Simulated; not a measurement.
Records of electronic-structure calculations.

## Quasi-harmonic thermodynamics of BeTe (F-43m)

It takes space group F-43m (No. 216, cubic). Conventional cell: a = 5.717 Å, b = 5.717 Å, c = 5.717 Å, α = 90.00°, β = 90.00°, γ = 90.00°. Nearest to Be lie 4 Te at 2.48 Å. Nearest to Te lie 4 Be at 2.48 Å. Farther neighbours and most contacts between anions are not listed.

```xyz
2
Lattice="0.0000 2.8584 2.8584 2.8584 0.0000 2.8584 2.8584 2.8584 0.0000" Properties=species:S:1:pos:R:3 pbc="T T T"
Be    0.0000    0.0000    0.0000
Te    1.4292    1.4292    1.4292
```

| Quantity | Value |
| --- | --- |
| method | DFT RPBE, scalar-relativistic, plane waves, PAW |
| program | unnamed code |
| settings of one run | cutoff 487.2 eV, 8×8×8 k-mesh, fixed occupations, highest temperature 800 K, 4×4×4 q-mesh |
| cost | 5 runs, 6 min in all on 4 threads of Intel Xeon Platinum 8488C (Sapphire Rapids), shared host (the runs of this entry) |
| notes | The database entry behind the starting cell differs from later determinations by our own check (an axis about 1.5 % short against later determinations). The program’s warnings: phonon interpolation lacks quadrupole term and thermal expansion settings. |
| settings of these figures | RPBE, 487.2 eV, k 8×8×8, q 4×4×4 |
| volume expansion coefficient at 298 K | 28.00 1e-6/K |
| C_P at 298 K | 21.23 J/mol-atom/K |
| entropy at 298 K | 27.35 J/mol-atom/K |
| isothermal bulk modulus at 298 K | 50.11 GPa |
| Grüneisen parameter at 298 K | 0.9489 |
| volume at 298 K | 23.66 Å³/atom |
| principal linear expansion coefficients at 298 K | 9.334, 9.334, 9.334 1e-6/K |

Near room temperature BeTe expands by 28.0 × 10⁻⁶/K in volume by RPBE, with C_P = 21.2 J/(mol K) per mole of atoms and B_T = 50.1 GPa. C_P at room temperature is 85 % of the classical 3R an atom, so the stiffest modes are still partly frozen out.

[Logs are printed without paths, hosts, clocks, repeated set-up lines and the standing remarks that a program may print on its own settings, such as how far it seeks lower states.]

[Hosts, paths, dates, database ids (printed as entryN), source tags and the programs' standing remarks are cut or masked in the printed files.]

[A step with changed settings may run another functional than the one named; its input shows which.]
